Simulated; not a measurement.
# One crystal, many levels of theory: AlPO4 (I-4), part 2 of 2

What gap does each level of theory give for AlPO4 (I-4), and in what time?

Density functionals, hybrids and G0W0, plane waves, PAW. Known limits of the many-body steps: finite bands, screening cutoff and k mesh; no spin-orbit coupling in G0W0.

So far. Step 4 (PBE0 on the 4×4×4 mesh): Over mesh and listed points the gap is 8.395 eV, direct, at k = Γ. PBE0 against HSE06: 8.395 − 7.625 = +0.770 eV, with the same mesh, files and cutoff, and both edges at the same k points. Step 5 (G0W0@LDA, 6×6×6 mesh, 736 empty bands, screening to 230 …): Over all 36 irreducible mesh points the G0W0 gap is 9.044 eV, direct, at k = Γ. The LDA gap of this run on the mesh is 5.634 eV.

In doubt: masses and optical values from hybrid runs of this build are listed as unsure (step 6), which bears on the screening that GW takes from such a start.

### Step 6. G0W0@HSE06, 6×6×6 mesh, 342 empty bands, screening to 138 eV, PAW set soft_1 files

This step: G0W0 on HSE06, plane waves, PAW; PAW set soft_1.

input.yaml

```yaml
crystal:
  lattice:
    - [-2.5103561541, 2.5103561541, 3.6890807833]
    - [2.5103561541, -2.5103561541, 3.6890807833]
    - [2.5103561541, 2.5103561541, -3.6890807833]
  atoms:
    - { symbol: Al, position: [0.0, 0.0, 0.0] }
    - { symbol: P, position: [0.75, 0.25, 0.5] }
    - { symbol: O, position: [0.96197863, 0.59811174, 0.82492434] }
    - { symbol: O, position: [0.86294571, 0.03802137, 0.63613311] }
    - { symbol: O, position: [0.7731874, 0.13705429, 0.17507566] }
    - { symbol: O, position: [0.40188826, 0.2268126, 0.36386689] }
kpoints:
  mp_grid: { grid: [6, 6, 6] }
hamiltonian:
  xc: hse06
  pseudopotentials: { kind: paw, paw: { folder: soft_1 } }
scf:
  occupations: { method: fixed }
gw:
  n_empty_bands: 342
  ecut_chi: 138
  qp_bands: [v2, c2]
  qp_kpoints: band_edges
  screening: { model: contour_deformation }
```

Command:

```bash
$ dft run input.yaml --threads 2 --pin off --max-ram 73728MiB --backend cuda --events-out ev --progress --plain --runs-dir out --devices 1 --max-vram 13GiB
```

Numbers of over 12 decimals in the logs are rounded to 6 here.

Output:

```text
GPUs: using 1 of 1 available (devices: 1).
[...]
GPU FFT provider: cuFFT
GPU libraries: cuBLAS 13.8.2, cuFFT 12.4.0, cuSOLVER 12.3.4
Crystal: 6 atoms, lattice volume = 92.993 Å³
Basis set: ecut = 420 eV, 1849 PW (Γ)
Bands: 22, of which v1, the nominal top of the filled ones, is band 16 counted from 1 (15 counted from 0)
Symmetry: 4 space group operations
[...]
k-points: 36 of 216 (time reversal used)
[...]
1    17      7.3196    -5.6138    -2.6956    -9.2331  0.8996     8.2463     8.2433  root
     1    18     10.3145    -5.9773    -3.4219   -10.7125  0.8868    11.6352    11.6279  root
[...]
35    15     -1.1367   -26.5085     3.4865   -21.8615  0.8372    -2.3051    -2.2973  root
    35    16     -1.1367   -26.5085     3.4865   -21.8615  0.8372    -2.3051    -2.2973  root
    35    17      9.5210    -4.7809    -2.7511    -8.4564  0.8971    10.4488    10.4454  root
    35    18     10.0784    -6.6441    -2.8611   -10.6865  0.8874    11.2655    11.2597  root
[key lines of the parts left out:]
Free energy (F): -3569.434576 eV
Fermi energy:    -0.858810 eV
```

The job ended after 4.5 min (1 × NVIDIA H100 80GB HBM3 (shared by 6 runs) with 2 threads of AMD EPYC 7R13 (Zen 3), shared host; peak memory 2.9 GiB; 7 min of CPU time).

This step gave:

```
bands summed                                    : 358
RPA ε∞ on this mesh (eigenvalues)               : 1.866, 1.866, 1.871
plane waves in the screening matrix             : 331
G0W0 gap over the corrected points              : 9.653 eV
k of the valence top                            : 0, 0, 0
k of the conduction bottom                      : 0, 0, 0
starting gap on the mesh                        : 7.626 eV
Z at the valence top                            : 0.8377
Z at the conduction bottom                      : 0.9016
least direct G0W0 gap over the corrected points : 9.653 eV
```

Over all 36 irreducible mesh points the G0W0 gap is 9.653 eV, direct, at k = Γ. The HSE06 gap of this run on the mesh is 7.626 eV. The two states that bound the G0W0 gap lie that far apart at the start, so the correction of the gap is 9.653 − 7.626 = +2.027 eV. G0W0@HSE06 against G0W0@LDA with 358 bands (a further run, in the table below): 9.653 − 8.887 = +0.766 eV, with the same mesh, files and cutoffs, and both edges at the same k points.

### Step 7. All levels together

Each gap is the least one over the points named; times are wall times on shared hosts, not benchmarks. A G0W0 time includes the run's own self-consistent start. Runs with listed points see these and the mesh alone, so an edge that moves elsewhere is missed. Rows marked * are further runs, not shown as steps, whose inputs differ from the G0W0 step on the same start in the columns given; solver thresholds can differ too.

| level | mesh | files, cutoff | bands summed, screening | points | gap (eV) | valence top | conduction bottom | least direct gap (eV) | time |
| --- | --- | --- | --- | --- | --- | --- | --- | --- | --- |
| LDA | 6×6×6 | soft_1 PAW, 420 eV | - | mesh and path | 5.634 | Γ | Γ | 5.634 | 10 s |
| HSE06 | 4×4×4 | soft_1 PAW, 420 eV | - | mesh and listed points | 7.625 | Γ | Γ | 7.625 | 17 s |
| PBE0 | 4×4×4 | soft_1 PAW, 420 eV | - | mesh and listed points | 8.395 | Γ | Γ | 8.395 | 18 s |
| G0W0@LDA* | 6×6×6 | soft_1 PAW, 420 eV | 137, 69 eV | all 36 irreducible mesh points | 8.620 | Γ | Γ | 8.620 | 80 s |
| G0W0@LDA* | 6×6×6 | soft_1 PAW, 420 eV | 358, 138 eV | all 36 irreducible mesh points | 8.887 | Γ | Γ | 8.887 | 4.8 min |
| G0W0@LDA | 6×6×6 | soft_1 PAW, 420 eV | 752, 230 eV | all 36 irreducible mesh points | 9.044 | Γ | Γ | 9.044 | 16 min |
| G0W0@LDA* | 4×4×4 | soft_1 PAW, 420 eV | 358, 138 eV | all 14 irreducible mesh points | 8.892 | Γ | Γ | 8.892 | 43 s |
| G0W0@HSE06 | 6×6×6 | soft_1 PAW, 420 eV | 358, 138 eV | all 36 irreducible mesh points | 9.653 | Γ | Γ | 9.653 | 4.5 min |

### Step 8. What came out

```yaml
lda_over_mesh_and_path: 5.634 eV
hse06_over_mesh_and_listed_points: 7.625 eV
pbe0_over_mesh_and_listed_points: 8.395 eV
g0w0_lda_752_bands_6x6x6_over_all_36_irreducible_mesh_points: 9.044 eV
g0w0_hse06_over_all_36_irreducible_mesh_points: 9.653 eV
known_limits: finite bands, screening cutoff and k mesh; no spin-orbit coupling in G0W0
```

The rows run from 5.634 eV (LDA) to 9.653 eV (G0W0@HSE06). They differ in mesh, bands and screening cutoff of G0W0 and the points over which the gap was sought as well as in level, so only pairs that share these are like for like. PBE0 against HSE06: 8.395 − 7.625 = +0.770 eV, with the same mesh, files and cutoff, and both edges at the same k points. G0W0@HSE06 against G0W0@LDA with 358 bands: 9.653 − 8.887 = +0.766 eV, with the same mesh, files and cutoffs, and both edges at the same k points. G0W0@LDA (752 bands, 6×6×6) moves the gap of its own start on the mesh by 9.044 − 5.634 = +3.410 eV, between the same two levels. Both edges that LDA shows over mesh and path lie at k points where levels were corrected. Levels at other points were not corrected, so a lower G0W0 gap elsewhere in the zone is not ruled out. G0W0@HSE06 moves the gap of its own start on the mesh by 9.653 − 7.626 = +2.027 eV, between the same two levels. Both edges that HSE06 shows over mesh and listed points lie at k points where levels were corrected. Levels at other points were not corrected, so a lower G0W0 gap elsewhere in the zone is not ruled out. For G0W0@LDA: from 137 bands and 69 eV to 752 bands and 230 eV the gap moves by 9.044 − 8.620 = +0.424 eV (rung by rung 8.620, 8.887, 9.044 eV); bands and screening cutoff rise together, so their parts are not told apart. A line in one over the bands through the two highest rungs gives 9.044 + (9.044 − 8.887) × 358 / (752 − 358) = 9.187 eV, and through the pair below 8.887 + (8.887 − 8.620) × 137 / (358 − 137) = 9.053 eV. The two differ by 0.134 eV, not under the 0.030 eV asked, so the law does not hold well over these rungs and the limit is not known. The other G0W0 rows are shown at one basis each (358 bands), so their distance from the limit is not known here. With the 4×4×4 mesh in place of the 6×6×6 mesh and all else as in the G0W0@LDA row with 358 bands, the gap differs by 8.892 − 8.887 = +0.005 eV, and that of the start by 5.634 − 5.634 = +0.000 eV. The G0W0 runs are scalar-relativistic. G0W0@LDA runs of this series with other atomic data on the same mesh, not shown as steps, give 8.895 eV (hard PAW, 930 eV, 362 bands, screening to 138 eV; the table's row with the same empty bands and screening cutoff has 8.887 eV); where bands and cutoffs differ too, the part of the files is not isolated. Failed or unusable runs of this series, left out of the table: G0W0@PBE0 (6×6×6 mesh, soft_1 PAW files, 420 eV, 342 empty bands) reached its time limit after 3.1 min.

[Paths, hosts, dates, memory and timing lines, banners, echoed tables and standing remarks are left out of the program output.]

[Logs are printed without paths, hosts, clocks, repeated set-up lines and the standing remarks that a program may print on its own settings, such as how far it seeks lower states.]

[Runs of the session that timed out or met a known fault of the program may be left out.]

[Cells called generated may have been cut or substituted from an entry of the Crystallography Open Database or the Materials Project.]

[Hosts, paths, dates, database ids (printed as entryN), source tags and the programs' standing remarks are cut or masked in the printed files.]

[Where an RPA ε∞ is given, it is that of the G0W0 mesh and is not shown converged in it. Names of k-points follow the symmetry that the program found, which can be lower than the space group named. Band edges on a path are those of the sampled points; other points can move an edge, and change direct to indirect where valleys lie close.]

[Hybrid gaps are those of their k-mesh and are not shown converged in it.]
